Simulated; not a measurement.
**Charge state −1 of H_i (bond centre, by O) in Al2O3 (R-3c)**

How does the lattice of Al2O3 (R-3c) respond to H_i (bond centre, by O) at charge −1, and which states lie at the filling edge? The model is a cell of 80 host atoms with 1 H put in.

Method: plane-wave PAW DFT, PBEsol; relaxation and single points of a defect supercell at fixed charge in a uniform background.

## 1. Starting point

The cell holds 81 atoms: 32 Al, 48 O and 1 H. Its edges and angles: a = 10.280 Å, b = 10.280 Å, c = 10.280 Å, α = 55.3°, β = 55.3°, γ = 55.3°. It derives from Al2O3 (space group R-3c). Nearest the centre at fractional (0.526, 0.352, 0.449): H81 at 0.00 Å, Al2 at 0.93 Å, O49 at 0.93 Å, O18 at 2.13 Å, O47 at 2.19 Å, O26 at 2.24 Å, Al53 at 2.24 Å, O20 at 2.24 Å. The cell carries charge −1.

Structure file:

```xyz
81
Lattice="4.7739 2.7562 8.6765 -4.7739 2.7562 8.6765 0.0000 -5.5124 8.6765" Properties=species:S:1:pos:R:3 pbc="T T T"
Al    0.0000    0.0000    8.4326
Al    0.0000    0.0000   11.0896
Al    0.0000    0.0000    1.9252
Al    0.0000    0.0000    4.5822
O     0.9268   -1.3781    5.4228
O     1.6569    0.1136    7.5920
O    -1.6569   -0.1136    5.4228
O     0.7301    1.4917    5.4228
O    -0.7301   -1.4917    7.5920
O    -0.9268    1.3781    7.5920
Al    0.0000   -2.7562   12.7708
Al    0.0000   -2.7562   15.4279
Al    0.0000   -2.7562    6.2634
Al    0.0000   -2.7562    8.9205
O     0.9268   -4.1343    9.7611
O     1.6569   -2.6426   11.9302
O    -1.6569   -2.8698    9.7611
O     0.7301   -1.2645    9.7611
O    -0.7301   -4.2479   11.9302
O    -0.9268   -1.3781   11.9302
Al   -2.3869    1.3781   12.7708
Al   -2.3869    1.3781   15.4279
Al   -2.3869    1.3781    6.2634
Al   -2.3869    1.3781    8.9205
O    -1.4601    0.0000    9.7611
O    -0.7301    1.4917   11.9302
O    -4.0438    1.2645    9.7611
O    -1.6569    2.8698    9.7611
O    -3.1170   -0.1136   11.9302
O    -3.3137    2.7562   11.9302
Al   -2.3869   -1.3781   17.1091
Al   -2.3869   -1.3781   19.7662
Al   -2.3869   -1.3781   10.6017
Al   -2.3869   -1.3781   13.2588
O    -1.4601   -2.7562   14.0994
O    -0.7301   -1.2645   16.2685
O    -4.0438   -1.4917   14.0994
O    -1.6569    0.1136   14.0994
O    -3.1170   -2.8698   16.2685
O    -3.3137    0.0000   16.2685
Al    2.3869    1.3781   12.7708
Al    2.3869    1.3781   15.4279
Al    2.3869    1.3781    6.2634
Al    2.3869    1.3781    8.9205
O     3.3137    0.0000    9.7611
O     4.0438    1.4917   11.9302
O     0.7301    1.2645    9.7611
O     3.1170    2.8698    9.7611
O     1.6569   -0.1136   11.9302
O     1.4601    2.7562   11.9302
Al    2.3869   -1.3781   17.1091
Al    2.3869   -1.3781   19.7662
Al    2.3869   -1.3781   10.6017
Al    2.3869   -1.3781   13.2588
O     3.3137   -2.7562   14.0994
O     4.0438   -1.2645   16.2685
O     0.7301   -1.4917   14.0994
O     3.1170    0.1136   14.0994
O     1.6569   -2.8698   16.2685
O     1.4601    0.0000   16.2685
Al    0.0000    2.7562   17.1091
Al    0.0000    2.7562   19.7662
Al    0.0000    2.7562   10.6017
Al    0.0000    2.7562   13.2588
O     0.9268    1.3781   14.0994
O     1.6569    2.8698   16.2685
O    -1.6569    2.6426   14.0994
O     0.7301    4.2479   14.0994
O    -0.7301    1.2645   16.2685
O    -0.9268    4.1343   16.2685
Al    0.0000    0.0000   21.4474
Al    0.0000    0.0000   24.1045
Al    0.0000    0.0000   14.9400
Al    0.0000    0.0000   17.5970
O     0.9268   -1.3781   18.4376
O     1.6569    0.1136   20.6068
O    -1.6569   -0.1136   18.4376
O     0.7301    1.4917   18.4376
O    -0.7301   -1.4917   20.6068
O    -0.9268    1.3781   20.6068
H     0.8281   -0.0562   11.5101
```

The host's dielectric constants go in as inputs: (3.30, 3.30, 3.26) for the electrons alone, (9.72, 9.72, 11.81) with the ions, computed on the host (DFPT, PBEsol).

The cell's shortest repeat is 9.5 Å.

## 2. Geometry, PBEsol

The atoms start from small random displacements. Forces are taken at one point at (¼, ¼, ¼). The cell holds 1 electron more than the neutral one, with a uniform background that keeps it neutral on the whole.

File qm1.relax/input.yaml:

```yaml
crystal:
  lattice:
    - [2.38693371, 1.37809682, 4.33826903]
    - [-2.38693371, 1.37809682, 4.33826903]
    - [0.0, -2.75619364, 4.33826903]
  atoms:
    - { symbol: Al, position: [0.64792089, 0.64792089, 0.64792089] }
    - { symbol: Al, position: [0.85207911, 0.85207911, 0.85207911] }
    - { symbol: Al, position: [0.14792089, 0.14792089, 0.14792089] }
    - { symbol: Al, position: [0.35207911, 0.35207911, 0.35207911] }
    - { symbol: O, position: [0.44414023, 0.05585977, 0.75] }
    - { symbol: O, position: [0.94414023, 0.25, 0.55585977] }
    - { symbol: O, position: [0.05585977, 0.75, 0.44414023] }
    - { symbol: O, position: [0.75, 0.44414023, 0.05585977] }
    - { symbol: O, position: [0.25, 0.55585977, 0.94414023] }
    - { symbol: O, position: [0.55585977, 0.94414023, 0.25] }
  supercell: [2, 2, 2]
  defects:
    - { interstitial: { symbol: H, position: [0.525524, 0.35206, 0.448988] } }
total_charge: -1
basis:
  ecutwfc: 420
  xc_grid: 2
hamiltonian:
  xc: pbesol
kpoints:
  mp_grid: { grid: [1, 1, 1], shift: [0.25, 0.25, 0.25] }
scf:
  occupations: { method: fixed }
  max_iter: 80
output:
  forces: true
  charged_corrections: { epsilon: [3.3, 3.3, 3.26], static_epsilon: [9.72, 9.72, 11.81] }
relax:
  f_tol: 0.02
  max_steps: 80
  random_displacement: { seed: 7571 }
checkpoint:
  write: "../qm1.relax.run"
  compress: false
  write_wavefunctions: true
  write_every: 100000
```

The run is started by

```bash
dft run input.yaml --threads 2 --pin off --max-ram 3768MiB --backend cpu --events-out ev --progress --plain --runs-dir out
```

Numbers of over 12 decimals in the logs are rounded to 6 here.

What it wrote:

```text
[... repeated set-up lines and file paths are left out, and long positions are rounded to six places ...]
Engine: dft, aarch64-unknown-linux-gnu
Pseudopotentials: kind: paw
Pseudopotential: Al, paw, valence charge 3, recommended cutoff 420 eV (normal), Al.paw
Pseudopotential: O, paw, valence charge 6, recommended cutoff 420 eV (normal), O.paw
Pseudopotential: H, paw, valence charge 1, recommended cutoff 420 eV (normal), H.paw
Functional definition: PBEsol
  exchange = pbesol_x
  correlation = pbesol_c
Crystal: 81 atoms, lattice volume = 684.980 Å³
Basis set: ecut = 420 eV, 13367 PW (Γ), exchange–correlation on 144×144×144 points (8 copies of the dense FFT grid, shifted against one another)
Bands: 274, of which v1, the nominal top of the filled ones, is band 193 counted from 1 (192 counted from 0)
Symmetry: 1 space group operations
k-points: 1
Non-local potential: Al, projectors of the file, l = 0: 2, l = 1: 2, l = 2: 1
Non-local potential: O, projectors of the file, l = 0: 2, l = 1: 2, l = 2: 1
Non-local potential: H, projectors of the file, l = 0: 2, l = 1: 1
PAW form: soft (Blöchl's): semilocal exchange-correlation on the pseudo side does not see the compensation charge
PAW frozen core: Al, regenerated for the run's functional, and the local potential with it (the file was generated under x = pbe(κ = 0.804, μ = 0.219515), c = pbe(β = 0.066725))
PAW frozen core: O, regenerated for the run's functional, and the local potential with it (the file was generated under x = pbe(κ = 0.804, μ = 0.219515), c = pbe(β = 0.066725))
PAW one-centre angular grid: Al, 110 points (default); XC on 64 Gauss nodes
PAW one-centre angular grid: O, 110 points (default); XC on 64 Gauss nodes
PAW one-centre angular grid: H, 110 points (default); XC on 64 Gauss nodes
Initial density: superposition of atomic densities (neutral atoms scaled as one to the charged cell's electrons: chi_scale 0, normalization atom), corrected by the library's trained network
Initial wavefunctions: pseudopotential atomic-orbital guess
Functional: x = pbesol(κ = 0.804, μ = 0.123457), c = pbesol(β = 0.046)
SCF iter   1: F=—  HF=-43812.478500 eV  |F-HF|=—  |Δ(HF+E_count)|=         —  Δρ=2.39e-2  dr2=3.29e0  ethr=1.77e-3  ⟨swp⟩=6.0  Hψ=1043  notcnv=0  defer=79
preconditioner: auto → Resta (q_TF=auto, 2.480 Å⁻¹)  ε∞=3.6  [insulator: Δε(μ)=0.843 eV  Ē_g=17.274 eV  n_scr=174 (ndim 8)  ℏωp=27.9 eV  f_vac=0.000  ε∞_Penn≈3.6]
SCF iter   2: F=—  HF=-43811.527985 eV  |F-HF|=—  |Δ(HF+E_count)|=   9.51e-1  Δρ=5.17e-3  dr2=1.24e-1  ethr=8.52e-4  ⟨swp⟩=3.0  Hψ=430  notcnv=0  defer=79
SCF iter   3: F=—  HF=-43811.510112 eV  |F-HF|=—  |Δ(HF+E_count)|=   1.79e-2  Δρ=2.87e-3  dr2=5.24e-2  ethr=3.22e-5  ⟨swp⟩=4.0  Hψ=540  notcnv=0  defer=79
SCF iter   4: F=—  HF=-43811.523607 eV  |F-HF|=—  |Δ(HF+E_count)|=   1.35e-2  Δρ=4.35e-3  dr2=2.08e-1  ethr=1.36e-5  ⟨swp⟩=4.0  Hψ=396  notcnv=0  defer=79  recentre
SCF iter   5: F=—  HF=-43811.503157 eV  |F-HF|=—  |Δ(HF+E_count)|=   2.05e-2  Δρ=3.79e-4  dr2=7.99e-4  ethr=1.36e-5  ⟨swp⟩=4.0  Hψ=397  notcnv=0  defer=79
SCF iter   6: F=—  HF=-43811.503624 eV  |F-HF|=—  |Δ(HF+E_count)|=   4.67e-4  Δρ=1.42e-4  dr2=1.18e-4  ethr=2.07e-7  ⟨swp⟩=2.0  Hψ=475  notcnv=0  defer=79
SCF iter   7: F=—  HF=-43811.503630 eV  |F-HF|=—  |Δ(HF+E_count)|=   6.03e-6  Δρ=4.79e-5  dr2=1.25e-5  ethr=3.05e-8  ⟨swp⟩=2.0  Hψ=390  notcnv=0  defer=79
SCF iter   8: F=-43811.503630 eV  HF=-43811.503630 eV  |F-HF|=2.47e-7  |Δ(HF+E_count)|=   1.95e-7  Δρ=1.41e-5  dr2=1.39e-6  ethr=2.59e-9  ⟨swp⟩=5.0  Hψ=810  notcnv=0
SCF 1 converged in 8 iterations: F = -43811.503630 eV  dr2 = 1.39e-6
  greatest PAW one-centre occupation: 0.888 electrons in one spin orbital (limit 2), on the O atom at site 48 (counted from 0), in its partial waves of l = 0
relax step   1: F+E_penalty+E_count = -43811.50362962 eV  Δ(F+E_penalty+E_count) = +0.000e0 eV  max|allowed force component| = 4.917e1 eV/Å  Δτ_max = 0.0000 Å  (8 SCF iters, dr2 threshold 1.00e-5 eV, accepted)
[... the SCF cycles and remarks between the steps are left out from here to the last step ...]
relax step   2: F+E_penalty+E_count = -43821.82710920 eV  Δ(F+E_penalty+E_count) = -1.032e1 eV  max|allowed force component| = 1.983e1 eV/Å  Δτ_max = 0.1247 Å  (7 SCF iters, dr2 threshold 1.00e-4 eV, accepted)
relax step   3: F+E_penalty+E_count = -43826.90718760 eV  Δ(F+E_penalty+E_count) = -5.080e0 eV  max|allowed force component| = 5.388e0 eV/Å  Δτ_max = 0.1952 Å  (7 SCF iters, dr2 threshold 1.00e-4 eV, accepted)
relax step   4: F+E_penalty+E_count = -43828.48292783 eV  Δ(F+E_penalty+E_count) = -1.576e0 eV  max|allowed force component| = 2.371e0 eV/Å  Δτ_max = 0.1963 Å  (6 SCF iters, dr2 threshold 1.00e-4 eV, accepted)
relax step   5: F+E_penalty+E_count = -43828.99450833 eV  Δ(F+E_penalty+E_count) = -5.116e-1 eV  max|allowed force component| = 1.727e0 eV/Å  Δτ_max = 0.1217 Å  (5 SCF iters, dr2 threshold 1.00e-4 eV, accepted)
relax step   6: F+E_penalty+E_count = -43829.35779094 eV  Δ(F+E_penalty+E_count) = -3.633e-1 eV  max|allowed force component| = 1.159e0 eV/Å  Δτ_max = 0.2000 Å  (5 SCF iters, dr2 threshold 1.00e-4 eV, accepted)
relax step   7: F+E_penalty+E_count = -43829.64932264 eV  Δ(F+E_penalty+E_count) = -2.915e-1 eV  max|allowed force component| = 6.900e-1 eV/Å  Δτ_max = 0.1952 Å  (5 SCF iters, dr2 threshold 1.00e-4 eV, accepted)
relax step   8: F+E_penalty+E_count = -43829.88834574 eV  Δ(F+E_penalty+E_count) = -2.390e-1 eV  max|allowed force component| = 5.769e-1 eV/Å  Δτ_max = 0.1956 Å  (5 SCF iters, dr2 threshold 1.00e-4 eV, accepted)
relax step   9: F+E_penalty+E_count = -43830.09438267 eV  Δ(F+E_penalty+E_count) = -2.060e-1 eV  max|allowed force component| = 5.528e-1 eV/Å  Δτ_max = 0.1954 Å  (5 SCF iters, dr2 threshold 1.00e-4 eV, accepted)
relax step  10: F+E_penalty+E_count = -43830.28846110 eV  Δ(F+E_penalty+E_count) = -1.941e-1 eV  max|allowed force component| = 5.204e-1 eV/Å  Δτ_max = 0.1961 Å  (5 SCF iters, dr2 threshold 1.00e-4 eV, accepted)
relax step  11: F+E_penalty+E_count = -43830.49655378 eV  Δ(F+E_penalty+E_count) = -2.081e-1 eV  max|allowed force component| = 4.885e-1 eV/Å  Δτ_max = 0.1961 Å  (5 SCF iters, dr2 threshold 1.00e-4 eV, accepted)
relax step  12: F+E_penalty+E_count = -43830.78784039 eV  Δ(F+E_penalty+E_count) = -2.913e-1 eV  max|allowed force component| = 8.017e-1 eV/Å  Δτ_max = 0.1999 Å  (5 SCF iters, dr2 threshold 1.00e-4 eV, accepted)
relax step  13: F+E_penalty+E_count = -43831.19157123 eV  Δ(F+E_penalty+E_count) = -4.037e-1 eV  max|allowed force component| = 6.103e-1 eV/Å  Δτ_max = 0.1956 Å  (5 SCF iters, dr2 threshold 1.00e-4 eV, accepted)
relax step  14: F+E_penalty+E_count = -43831.52174982 eV  Δ(F+E_penalty+E_count) = -3.302e-1 eV  max|allowed force component| = 3.329e-1 eV/Å  Δτ_max = 0.2000 Å  (5 SCF iters, dr2 threshold 1.00e-4 eV, accepted)
relax step  15: F+E_penalty+E_count = -43831.57098800 eV  Δ(F+E_penalty+E_count) = -4.924e-2 eV  max|allowed force component| = 3.877e-2 eV/Å  Δτ_max = 0.0996 Å  (5 SCF iters, dr2 threshold 3.30e-5 eV, accepted)
SCF iter   1: F=—  HF=-43831.570982 eV  |F-HF|=—  |Δ(HF+E_count)|=         —  Δρ=1.65e-4  dr2=2.09e-4  ethr=6.64e-7  ⟨swp⟩=4.0  Hψ=535  notcnv=0  defer=79
SCF iter   2: F=—  HF=-43831.570923 eV  |F-HF|=—  |Δ(HF+E_count)|=   5.89e-5  Δρ=8.64e-5  dr2=5.95e-5  ethr=5.40e-8  ⟨swp⟩=2.0  Hψ=283  notcnv=0  defer=79
SCF iter   3: F=—  HF=-43831.571426 eV  |F-HF|=—  |Δ(HF+E_count)|=   5.02e-4  Δρ=3.88e-5  dr2=7.89e-6  ethr=1.54e-8  ⟨swp⟩=2.0  Hψ=345  notcnv=0  defer=75
SCF iter   4: F=—  HF=-43831.571424 eV  |F-HF|=—  |Δ(HF+E_count)|=   2.06e-6  Δρ=8.65e-6  dr2=4.66e-7  ethr=2.04e-9  ⟨swp⟩=2.0  Hψ=374  notcnv=0  defer=75
SCF iter   5: F=-43831.571424 eV  HF=-43831.571424 eV  |F-HF|=2.71e-8  |Δ(HF+E_count)|=   9.64e-8  Δρ=2.70e-6  dr2=3.63e-8  ethr=2.59e-11  ⟨swp⟩=4.0  Hψ=799  notcnv=0
SCF 16 converged in 5 iterations: F = -43831.571424 eV  dr2 = 3.63e-8
relax step  16: F+E_penalty+E_count = -43831.57142362 eV  Δ(F+E_penalty+E_count) = -4.356e-4 eV  max|allowed force component| = 3.725e-3 eV/Å  Δτ_max = 0.0023 Å  (5 SCF iters, accepted)
NSCF: frozen V_eff on 1 k-points
the band table was solved once a step of the walk had ended and its energy, with any forces and stress, was formed, with the checks that follow a solve (1395 applications of the Hamiltonian). They found nothing against the state; [...]
SCF converged after 5 iterations
Free energy (F): -43831.571424 eV
Harris-Foulkes:  -43831.571424 eV  (|F-HF|=2.71e-8)
Internal energy: -43831.571424 eV  (E = F + TS)
E sigma→0 (E₀):  -43831.571424 eV
Fermi energy:    10.373341 eV
--- Per-component energies (eV) ---
  E_band       = 495.047066
  E_kinetic    = 9466.336238
  E_local      = -15803.323729  (includes V_loc(G=0)·N_el)
  E_nonlocal   = 2617.881842
  E_hartree    = 5825.600105
  E_xc         = -4868.174870
  E_vxc        = -5568.872069  (∫ρ·V_xc dr)
  E_paw        = -21897.701713  (= ΣΔE_a)
  E_vpaw       = -1868.298492  (= ΣTr[D̂ρ^β])
  E_aug_tail   = 0.119933  (compensation charges beyond the density's cutoff)
  E_ewald      = -19174.615500
  E_core_change = 2.306268  (= ΣΔE_core)
  E_smearing   = -0.000000  (= −TS)
  E_closure    = -0.000000  (closes the sum)
  E_deformation_potential = -18.625975  (in the stress; not in F)
  Σ components = -43831.571424   (vs F -43831.571424, Δ=0.00e0)
--- Forces (eV/Å), atoms counted from 1 ---
  atom   1  Al    -0.00017093    -0.00016287    -0.00140322
  atom   2  Al    -0.00111163     0.00035841     0.00298205
  [... 15 atoms left out ...]
  atom  18  O      0.00021914     0.00028729     0.00073097
  [... 1 atom left out ...]
  atom  20  O      0.00088918    -0.00027514     0.00057330
  [... 5 atoms left out ...]
  atom  26  O     -0.00093790     0.00095108     0.00012202
  [... 14 atoms left out ...]
  atom  41  Al    -0.00100841    -0.00031777     0.00070631
  [... 5 atoms left out ...]
  atom  47  O     -0.00009632     0.00027595     0.00100358
  [... 1 atom left out ...]
  atom  49  O     -0.00018364     0.00047386     0.00011616
  [... 3 atoms left out ...]
  atom  53  Al    -0.00002723     0.00017193    -0.00264463
  atom  54  Al    -0.00005662    -0.00006155    -0.00047045
  [... 26 atoms left out ...]
  atom  81  H     -0.00101141    -0.00084870    -0.00061603
  max |Σ_I F_I| component: 2.87e-5 eV/Å
--- Charged-cell corrections in eV (Makov–Payne, q = -1.000 e, ε = [9.720, 9.720, 11.810]) ---
  F (periodic)     = -43831.571424  (uncorrected; the corrections below are reported, never added to it)
  E_corr1          = +0.227441  (monopole, q²α_M/2ε̄L, of the cell on which ε is isotropic)
  F Makov-Payne    = -43831.343982  (F + E_corr1; no measured alignment; for a localised charge, not one spread in a band: unchecked)
  no potential alignment in this run, which stands beside a crystal: run the host's input off dft write-host-input, and read the two finished runs by dft place-levels (neither reads a slab, a wire or a sheet, whose cell leaves a vacuum)
--- Band table (eV) ---
  k-point 0: bands = ["-11.5157", "-10.9941", "-10.5570", "-10.5569", [... 266 left out ...] "20.6180", "20.6277", "20.7160", "20.7160"]
--- Relaxed structure (16 steps of the walk, 16 accepted, 0 SCFs on fresh bases) ---
  F+E_penalty+E_count = -43831.57142362 eV   max|allowed force component| = 3.725e-3 eV/Å
  atoms:
    - { symbol: Al, position: [0.327278, 0.325294, 0.327641] }
    - { symbol: Al, position: [0.435445, 0.433417, 0.435802] }
    [... 15 atoms left out ...]
    - { symbol: O, position: [0.374890, 0.220776, 0.530345] }
    [... 1 atom left out ...]
    - { symbol: O, position: [0.260952, 0.466590, 0.638775] }
    [... 5 atoms left out ...]
    - { symbol: O, position: [0.468586, 0.636408, 0.261328] }
    [... 14 atoms left out ...]
    - { symbol: Al, position: [0.827417, 0.321317, 0.322223] }
    [... 5 atoms left out ...]
    - { symbol: O, position: [0.529977, 0.372898, 0.223131] }
    [... 1 atom left out ...]
    - { symbol: O, position: [0.638431, 0.258943, 0.468942] }
    [... 3 atoms left out ...]
    - { symbol: Al, position: [0.574083, 0.070049, 0.572612] }
    - { symbol: Al, position: [0.677519, 0.169985, 0.676412] }
    [... 26 atoms left out ...]
    - { symbol: H, position: [0.499723, 0.497673, 0.500051] }
```

The job ended after 3.1 min (2 threads of Arm Neoverse V2, shared host; peak memory 1.4 GiB).

The steps of the relaxation:

| step | energy less that of the first step (eV) | largest force component (eV/Å) |
| --- | --- | --- |
| 1 | 0.0000 | 49.1702 |
| 2 | -10.3235 | 19.8260 |
| 3 | -15.4036 | 5.3878 |
| 4 | -16.9793 | 2.3709 |
| 5 | -17.4909 | 1.7269 |
| 6 | -17.8542 | 1.1592 |
| 7 | -18.1457 | 0.6900 |
| 8 | -18.3847 | 0.5769 |
| 9 | -18.5908 | 0.5528 |
| 10 | -18.7848 | 0.5204 |
| 11 | -18.9929 | 0.4885 |
| 12 | -19.2842 | 0.8017 |
| 13 | -19.6879 | 0.6103 |
| 14 | -20.0181 | 0.3329 |
| 15 | -20.0674 | 0.0388 |
| 16 | -20.0678 | 0.0037 |

The atoms that moved most (Å, from the sites as typed, ahead of the random displacement, the mean shift of all atoms taken out):

```
atom      dx      dy      dz  length
 H81  -0.818   0.056   1.486   1.697
Al73   0.010  -0.001  -0.271   0.271
 Al2   0.010  -0.001   0.234   0.234
 O49   0.155   0.009  -0.072   0.171
 O20  -0.054  -0.131  -0.072   0.159
 O26  -0.070   0.120  -0.072   0.157
 O57   0.091  -0.122   0.035   0.156
 O65   0.075   0.130   0.034   0.153
```

The largest force component ends at 0.0037 eV/Å, within the tolerance of 0.02 eV/Å. The energy fell by 20.07 eV, counted from the randomly displaced start.

Neighbours of H81 at the end:

| atom | distance (Å) |
| --- | --- |
| Al2 | 1.673 |
| Al73 | 1.673 |
| O65 | 2.133 |
| O57 | 2.134 |
| O49 | 2.134 |
| O26 | 2.134 |
| O38 | 2.134 |
| O20 | 2.134 |

(Continued in part 2 of 3.)

[Logs are printed without paths, hosts, clocks, repeated set-up lines and the standing remarks that a program may print on its own settings, such as how far it seeks lower states.]

[Hosts, paths, dates, database ids (printed as entryN), source tags and the programs' standing remarks are cut or masked in the printed files.]

[A defect's name tells the site on which it was built; relaxed atoms can leave that site.]

[For some hosts the program warned that the k-mesh of the response run may be too coarse for force constants and the static dielectric constant; such warnings are not shown here.]
